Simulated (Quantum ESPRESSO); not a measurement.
# Angle-resolved view of the (101) face of In (6-atom slab), part 3 of 4

Wanted: the bands by layer, the work function or ionisation potential, and valence spectra of the (101) face of In (6-atom slab). Spin–orbit coupling is left out of the bands unless a step names it.

Quantum ESPRESSO 7.5; DFT, PBEsol, plane waves, ultrasoft GBRV pseudopotentials, scalar-relativistic.

So far, work function, upper face (eV): step 4 (planar potential and vacuum level) 3.95.

### Step 5. Projected DOS and spectra (continued)

Maxima picked by a test of local sharpness, so broad peaks and shoulders can be missing; peaks within 0.45 eV of a curve's cut are left out. Valence peaks, by row:

```
photon energy (eV)  binding energy (eV)  height (% of the maximum within 13 eV)  main shell  its share (%)
              21.2                5.864                                   32.34       In 5p          97.01
              21.2                4.414                                   37.15       In 5p          96.44
              21.2               0.6641                                     100       In 5p          99.44
               100                14.41                                   20290       In 4d          99.97
               100                7.914                                   38.88       In 5s          75.35
               100                6.914                                   48.27       In 5s          75.61
               100                5.864                                   60.23       In 5s          76.17
               100                4.364                                   78.63       In 5s          78.85
               100                4.014                                    78.4       In 5s          79.93
               100                2.914                                   70.64       In 5s          79.75
               100               0.6641                                   59.43       In 5p          48.08
              1487                14.41                                   20070       In 4d          99.96
              1487                7.914                                   35.49       In 5s           67.7
              1487                6.914                                    43.8       In 5s          66.55
              1487                5.864                                    53.9       In 5s          66.52
              1487                4.364                                   70.53       In 5s          70.73
              1487                2.864                                   63.26       In 5s          70.05
              1487                2.164                                   56.27       In 5s           56.2
              1487               0.6641                                    64.9       In 5p          59.68
              2984                14.41                                   14598       In 4d          99.93
              2984                7.914                                   48.88       In 5s          75.66
              2984                6.914                                   61.02       In 5s          73.43
              2984                5.864                                   75.51       In 5s          72.92
              2984                4.364                                     100       In 5s          76.72
              2984                4.014                                   98.86       In 5s          77.81
              2984                2.864                                   90.49       In 5s          75.25
              2984                2.164                                   78.86       In 5s          61.73
              2984               0.6641                                   87.02       In 5p          58.61
              8048                14.41                                    3958       In 4d          99.77
              8048                7.914                                   47.98       In 5s          86.13
              8048                6.914                                   59.78       In 5s           83.7
              8048                5.864                                   74.04       In 5s             83
              8048                4.314                                     100       In 5s          85.85
              8048                4.014                                   99.32       In 5s          86.48
              8048                2.864                                   90.38       In 5s           84.1
              8048               0.6641                                   72.85       In 5s          49.39
```

Recipe: projected DOS times atomic cross section and asymmetry factor (unpolarised light, 54.7° from the beam), occupied states only, Fermi edge at 77 K, a Lorentzian width of 0.1 eV growing by 0 eV per eV of binding energy, and a resolution of 0.2 eV. Each atom is damped by exp[−depth/(λ cos θ)], θ = 0° from the normal, λ from the universal curve. Curves are cut 10 eV under the photon energy, above any shell that the free atom's threshold puts out of reach, or at the lower edge of the window: 11.2 eV at 21.2 eV, 15.2 eV at 100 eV, 15.2 eV at 1486.7 eV, 15.2 eV at 2984.3 eV and 15.2 eV at 8047.8 eV. Matrix elements of the solid and inelastic losses aren't modelled, nor non-dipole terms, which matter above 3 keV.

How the area divides among the shells (%):

```
shell  21.2 eV  100 eV  1486.7 eV  2984.3 eV  8047.8 eV
In 4d      0.0    96.3       96.5       93.2       79.0
In 5s      2.1     2.9        2.3        4.7       16.6
In 5p     97.9     0.8        1.2        2.0        4.4
```

At the Fermi level the DOS is 2.78 states/eV a cell, and on the broadened curves In 5p holds 73 % of the total there.

### Step 6. Bands by layer

The bands are solved at chosen points on the fixed potential, and their plane-wave coefficients give each state's share by layer.

bands.in

```
&control
  calculation = 'bands'
  prefix = 'pes'
  outdir = './tmp'
  pseudo_dir = './pp'
  verbosity = 'high'
/
&system
  ibrav = 0
  nat = 6
  ntyp = 1
  ecutwfc = 40.0
  ecutrho = 200.0
  occupations = 'smearing'
  nbnd = 49
  smearing = 'fd'
  degauss = 0.00367
/
&electrons
  conv_thr = 3.6e-08
  mixing_beta = 0.3
  electron_maxstep = 120
  mixing_mode = 'local-TF'
  diago_full_acc = .true.
/
ATOMIC_SPECIES
In 114.8180 in_pbesol_v1.4.uspp.F.UPF
CELL_PARAMETERS angstrom
 3.376906250 0.000000000 0.000000000
 -5.188977790 2.849544940 0.000000000
 0.000000000 0.000000000 29.584403690
ATOMIC_POSITIONS crystal
In 0.000001800 0.313650000 0.729223740
In 0.000002300 0.011631830 0.637559650
In 0.000000000 0.710200610 0.545917450
In 0.000000000 0.408631290 0.454082550
In 0.000000720 0.107199720 0.362440120
In -0.000000670 0.805182620 0.270776460
K_POINTS crystal
42
 0.50000000 0.00000000 0.00000000 1
 0.46428571 0.00000000 0.00000000 1
 0.42857143 0.00000000 0.00000000 1
 0.39285714 0.00000000 0.00000000 1
 0.35714286 0.00000000 0.00000000 1
 0.32142857 0.00000000 0.00000000 1
 ! [... 34 more points ...]
 0.05000000 0.05000000 0.00000000 1
 0.02500000 0.02500000 0.00000000 1
```

Command:

```bash
> OMP_NUM_THREADS=1 mpirun -n 4 pw.x -nk 4 -in bands.in > bands.out
```

Log:

```text
[banner, memory and clock lines left out]
Program PWSCF v.7.5 starts

          URL

     Atomic positions and unit cell read from directory:
     ./tmp/pes.save/

     G-vector sticks info

     bravais-lattice index     =            0
     lattice parameter (alat)  =       6.3814  a.u.
     unit-cell volume          =    1921.1175 (a.u.)^3
     number of atoms/cell      =            6
     number of atomic types    =            1
     number of electrons       =        78.00
     number of Kohn-Sham states=           49
     kinetic-energy cutoff     =      40.0000  Ry
     charge density cutoff     =     200.0000  Ry
     Exchange-correlation= SLA  PW   PSX  PSC
                           (   1   4  10   8   0   0   0)

     celldm(1)=   6.381428  celldm(2)=   0.000000  celldm(3)=   0.000000
     celldm(4)=   0.000000  celldm(5)=   0.000000  celldm(6)=   0.000000

     crystal axes: (cart. coord. in units of alat)
               a(1) = (   1.000000   0.000000   0.000000 )
               a(2) = (  -1.536607   0.843833   0.000000 )
               a(3) = (   0.000000   0.000000   8.760801 )

     reciprocal axes: (cart. coord. in units 2 pi/alat)
               b(1) = (  1.000000  1.820985 -0.000000 )
               b(2) = (  0.000000  1.185069  0.000000 )
               b(3) = (  0.000000 -0.000000  0.114145 )

     PseudoPot. # 1 for In read from file:
     ./pp/in_pbesol_v1.4.uspp.F.UPF
     Pseudo is Ultrasoft + core correction, Zval = 13.0
     Generated by new atomic code, or converted to UPF format
     Using radial grid of  889 points,  6 beta functions with:
                l(1) =   0
                l(2) =   0
                l(3) =   1
                l(4) =   1
                l(5) =   2
                l(6) =   2
     Q(r) pseudized with  6 coefficients,  rinner =    1.400   1.400   1.400
                                                       1.400   1.400

     atomic species   valence    mass     pseudopotential
     In               13.00   114.81800     In( 1.00)

     No symmetry found

                                    s                        frac. trans.

      isym =  1     identity

 cryst.   s( 1) = (     1          0          0      )
                  (     0          1          0      )
                  (     0          0          1      )

 cart.    s( 1) = (  1.0000000 -0.0000000  0.0000000 )
                  (  0.0000000  1.0000000  0.0000000 )
                  (  0.0000000  0.0000000  1.0000000 )

   Cartesian axes

     site n.     atom                  positions (alat units)
         1        In     tau(   1) = (  -0.4819550   0.2646682   6.3885841  )
         2        In     tau(   2) = (  -0.0178713   0.0098153   5.5855332  )
         3        In     tau(   3) = (  -1.0912992   0.5992907   4.7826741  )
         4        In     tau(   4) = (  -0.6279057   0.3448166   3.9781269  )
         5        In     tau(   5) = (  -0.1647231   0.0904587   3.1752658  )
         6        In     tau(   6) = (  -1.2372499   0.6794397   2.3722187  )

   Crystallographic axes

     site n.     atom                  positions (cryst. coord.)
         1        In     tau(   1) = (  0.0000018  0.3136500  0.7292237  )
         2        In     tau(   2) = (  0.0000023  0.0116318  0.6375597  )
         3        In     tau(   3) = (  0.0000000  0.7102006  0.5459175  )
         4        In     tau(   4) = ( -0.0000000  0.4086313  0.4540826  )
         5        In     tau(   5) = (  0.0000007  0.1071997  0.3624401  )
         6        In     tau(   6) = ( -0.0000007  0.8051826  0.2707765  )

     number of k points=    42  Fermi-Dirac smearing, width (Ry)=  0.0037
                       cart. coord. in units 2pi/alat
        k(    1) = (   0.5000000   0.9104924   0.0000000), wk =   0.0476190
        k(    2) = (   0.4642857   0.8454572   0.0000000), wk =   0.0476190
        k(    3) = (   0.4285714   0.7804220   0.0000000), wk =   0.0476190
        k(    4) = (   0.3928571   0.7153868   0.0000000), wk =   0.0476190
        k(    5) = (   0.3571429   0.6503517   0.0000000), wk =   0.0476190
        k(    6) = (   0.3214286   0.5853165   0.0000000), wk =   0.0476190
        k(    7) = (   0.2857143   0.5202814   0.0000000), wk =   0.0476190
        k(    8) = (   0.2500000   0.4552462   0.0000000), wk =   0.0476190
        k(    9) = (   0.2142857   0.3902110   0.0000000), wk =   0.0476190
        k(   10) = (   0.1785714   0.3251758   0.0000000), wk =   0.0476190
        k(   11) = (   0.1428571   0.2601407   0.0000000), wk =   0.0476190
        k(   12) = (   0.1071429   0.1951055   0.0000000), wk =   0.0476190
        k(   13) = (   0.0714286   0.1300703   0.0000000), wk =   0.0476190
        k(   14) = (   0.0357143   0.0650352   0.0000000), wk =   0.0476190
        k(   15) = (   0.0000000   0.0000000   0.0000000), wk =   0.0476190
        k(   16) = (   0.0000000   0.0740668   0.0000000), wk =   0.0476190
[...]
cryst. coord.
[...]
k(   35) = (   0.2000000   0.2000000   0.0000000), wk =   0.0476190
        k(   36) = (   0.1750000   0.1750000   0.0000000), wk =   0.0476190
        k(   37) = (   0.1500000   0.1500000   0.0000000), wk =   0.0476190
        k(   38) = (   0.1250000   0.1250000   0.0000000), wk =   0.0476190
        k(   39) = (   0.1000000   0.1000000   0.0000000), wk =   0.0476190
        k(   40) = (   0.0750000   0.0750000   0.0000000), wk =   0.0476190
        k(   41) = (   0.0500000   0.0500000   0.0000000), wk =   0.0476190
        k(   42) = (   0.0250000   0.0250000   0.0000000), wk =   0.0476190

     Dense  grid:    91903 G-vectors     FFT dimensions: (  30,  54, 256)

     Smooth grid:    65723 G-vectors     FFT dimensions: (  25,  45, 225)

     Dynamical RAM for                 wfc:       6.14 MB

     Dynamical RAM for     wfc (w. buffer):       6.14 MB

     Dynamical RAM for           str. fact:       1.40 MB

     Dynamical RAM for           local pot:       0.00 MB

     Dynamical RAM for          nlocal pot:      13.52 MB

     Dynamical RAM for                qrad:       1.14 MB

     Dynamical RAM for          rho,v,vnew:      13.70 MB

     Dynamical RAM for           G-vectors:       5.76 MB

     Dynamical RAM for          h,s,v(r/c):       0.44 MB

     Dynamical RAM for          <psi|beta>:       0.08 MB

     Dynamical RAM for                 psi:      12.27 MB

     Dynamical RAM for                hpsi:      12.27 MB

     Dynamical RAM for                spsi:      12.27 MB

     Dynamical RAM for      wfcinit/wfcrot:      12.33 MB

     Dynamical RAM for           addusdens:      68.36 MB

     The potential is recalculated from file :
     ./tmp/pes.save/charge-density

     negative rho (up, down):  9.676E-05 0.000E+00
     Starting wfcs are   54 randomized atomic wfcs

     Band Structure Calculation
     Davidson diagonalization with overlap

     Computing kpt #:     1  of    11 on this pool

     Computing kpt #:     2  of    11 on this pool

     Computing kpt #:     3  of    11 on this pool

     Computing kpt #:     4  of    11 on this pool

     Computing kpt #:     5  of    11 on this pool

     Computing kpt #:     6  of    11 on this pool

     Computing kpt #:     7  of    11 on this pool

     Computing kpt #:     8  of    11 on this pool

     Computing kpt #:     9  of    11 on this pool

     Computing kpt #:    10  of    11 on this pool

     Computing kpt #:    11  of    11 on this pool

     ethr =  4.62E-11,  avg # of iterations = 39.3

     End of band structure calculation

          k = 0.5000 0.9105 0.0000 (  8162 PWs)   bands (ev):

   -10.9638 -10.9260 -10.8757 -10.8433 -10.8333 -10.8040 -10.8022 -10.7901
   -10.7670 -10.7381 -10.7370 -10.7001 -10.6676 -10.6336 -10.5759 -10.5246
   -10.5124 -10.5036 -10.4647 -10.4534 -10.4395 -10.4173 -10.4139 -10.4128
   -10.4030 -10.4021 -10.3943 -10.3875 -10.3873 -10.3766  -0.9296  -0.9226
    -0.6311  -0.5463  -0.0426   0.4461   0.9755   1.3788   2.0758   2.4340
     3.2409   3.5201   5.6968   6.1235   6.8301   7.5329   8.2992   8.6502
     9.0832

          k = 0.4643 0.8455 0.0000 (  8160 PWs)   bands (ev):

   -10.9493 -10.9092 -10.8571 -10.8349 -10.8148 -10.7991 -10.7837 -10.7801
   -10.7558 -10.7403 -10.7358 -10.7045 -10.6705 -10.6332 -10.5807 -10.5330
   -10.5146 -10.5096 -10.4694 -10.4576 -10.4470 -10.4288 -10.4261 -10.4184
   -10.4108 -10.4036 -10.4034 -10.3995 -10.3869 -10.3833  -0.8554  -0.8475
    -0.5609  -0.4709   0.0294   0.5178   1.0516   1.4694   2.1553   2.5144
     3.3175   3.5971   5.7554   6.1840   6.8825   7.6029   7.7381   8.1492
     8.3316

          k = 0.4286 0.7804 0.0000 (  8152 PWs)   bands (ev):

   -10.9129 -10.8649 -10.8062 -10.8052 -10.7829 -10.7691 -10.7643 -10.7495
   -10.7349 -10.7303 -10.7159 -10.7077 -10.6771 -10.6316 -10.5902 -10.5532
   -10.5302 -10.5244 -10.4868 -10.4720 -10.4715 -10.4577 -10.4556 -10.4376
   -10.4355 -10.4281 -10.4242 -10.4043 -10.4007 -10.3874  -0.6335  -0.6229
[...]
7.6225

          k = 0.3929 0.7154 0.0000 (  8170 PWs)   bands (ev):

[...]
6.9968

          k = 0.3571 0.6504 0.0000 (  8168 PWs)   bands (ev):

[...]
7.1372

          k = 0.3214 0.5853 0.0000 (  8198 PWs)   bands (ev):

[...]
7.5379

          k = 0.2857 0.5203 0.0000 (  8212 PWs)   bands (ev):

[...]
6.5992

          k = 0.2500 0.4552 0.0000 (  8242 PWs)   bands (ev):

[...]
7.1072

          k = 0.2143 0.3902 0.0000 (  8236 PWs)   bands (ev):

[...]
7.6560

          k = 0.1786 0.3252 0.0000 (  8236 PWs)   bands (ev):

[...]
8.6486

          k = 0.1429 0.2601 0.0000 (  8268 PWs)   bands (ev):

[...]
9.1643

          k = 0.1071 0.1951 0.0000 (  8230 PWs)   bands (ev):

[...]
9.8426

          k = 0.0714 0.1301 0.0000 (  8233 PWs)   bands (ev):

[...]
10.6179

          k = 0.0357 0.0650 0.0000 (  8255 PWs)   bands (ev):

[...]
12.1166

          k = 0.0000 0.0000 0.0000 (  8249 PWs)   bands (ev):

[...]
12.2669

          k = 0.0000 0.0741 0.0000 (  8259 PWs)   bands (ev):

[...]
12.0667

[...]
k = 0.2000 0.6012 0.0000 (  8184 PWs)   bands (ev):

[...]
7.1294

          k = 0.1750 0.5261 0.0000 (  8228 PWs)   bands (ev):

[...]
7.5455

          k = 0.1500 0.4509 0.0000 (  8245 PWs)   bands (ev):

[...]
7.6061

          k = 0.1250 0.3758 0.0000 (  8258 PWs)   bands (ev):

[...]
8.4396

          k = 0.1000 0.3006 0.0000 (  8266 PWs)   bands (ev):

[...]
9.1446

          k = 0.0750 0.2255 0.0000 (  8232 PWs)   bands (ev):

[...]
9.7136

          k = 0.0500 0.1503 0.0000 (  8228 PWs)   bands (ev):

[...]
-4.2268  -3.3096  -2.1553  -0.8927   1.4442   3.0221   4.8822   6.6694
     7.5990   8.3675   8.5076   9.7109  10.0300  10.1486  10.2778  10.3682
    10.6011

          k = 0.0250 0.0752 0.0000 (  8253 PWs)   bands (ev):

   -10.7908 -10.7857 -10.7817 -10.7718 -10.7652 -10.7579 -10.7454 -10.7369
   -10.7191 -10.7073 -10.7029 -10.6933 -10.6876 -10.6799 -10.6674 -10.6661
   -10.6492 -10.6464 -10.6086 -10.6040 -10.5728 -10.5372 -10.5292 -10.5148
   -10.5052 -10.5017 -10.4668 -10.4509 -10.4334 -10.3962  -5.5426  -5.1608
    -4.4972  -3.5776  -2.4160  -1.1361   1.1490   2.7533   4.6316   6.4316
     7.3531   8.1241   8.2681   9.9191  10.0371  11.2506  11.4421  11.7288
    12.0156

     XML data file, pseudopotentials, collected wavefunctions

                                        0.00s GPU  (     431 calls)
```

Wall time 52 s (4 MPI ranks of Intel Xeon 6975P-C (Granite Rapids), shared host).

A(k,E), total over k along the path and E. Zero: Fermi level.

Values in eV⁻¹, 12 rows by 16 columns, each cell a mean:
```
1.99 1.26 2.47 0.79 0.89 1.14 1.48 1.86 2.33 1.54 2.24 2.30 1.07 0.87 1.22 1.48
0.98 2.12 2.44 0.85 0.25 0.94 1.23 0.96 2.14 1.73 2.25 2.21 0.75 0.26 1.02 1.15
0.50 2.51 2.45 0.50 0.85 0.76 1.34 1.04 2.33 1.64 2.50 2.23 0.53 0.84 0.90 1.18
1.74 2.73 2.17 0.63 0.21 0.70 1.39 1.50 1.95 2.10 2.62 1.60 0.58 0.22 0.75 1.47
1.68 3.01 1.33 0.63 0.88 0.64 1.78 1.99 0.51 1.65 1.81 1.43 0.67 0.87 0.64 1.86
1.75 1.77 0.95 0.58 0.32 0.55 1.40 1.92 0.25 0.32 1.66 1.36 0.57 0.34 0.51 1.53
1.98 3.10 0.97 0.31 0.81 0.32 1.48 1.82 0.86 0.88 1.48 1.29 0.30 0.79 0.34 1.59
2.45 2.17 1.07 0.46 0.14 0.49 1.35 1.65 0.84 0.84 1.59 1.19 0.47 0.14 0.53 1.48
2.77 0.49 1.15 0.82 0.73 0.82 1.42 1.73 0.90 0.91 1.21 1.17 0.84 0.74 0.82 1.52
0.33 0.12 1.11 0.78 0.52 0.82 1.07 0.93 1.11 1.13 0.91 0.99 0.76 0.52 0.85 1.01
0.10 0.06 0.87 0.89 0.89 0.93 0.79 0.35 1.53 1.47 0.40 0.82 0.88 0.87 0.97 0.70
0.06 0.04 0.49 1.09 0.89 1.15 0.37 0.07 1.06 1.11 0.08 0.43 1.10 0.89 1.21 0.24
```
Columns: k along the path (Å⁻¹) from 0 to 7.08 (not evenly spaced); rows upwards: E (eV) from -7.7 to 2.86.

[end of part 3 of 4]

[Logs are printed without paths, hosts, clocks, repeated set-up lines and the standing remarks that a program may print on its own settings, such as how far it seeks lower states.]

[Hosts, paths, dates, database ids (printed as entryN), source tags and the programs' standing remarks are cut or masked in the printed files.]

[Maps of the electrostatic potential energy from the unnamed code leave out the sawtooth potential of an applied field or a dipole correction, so their vacuum need not be flat; work functions include it.]
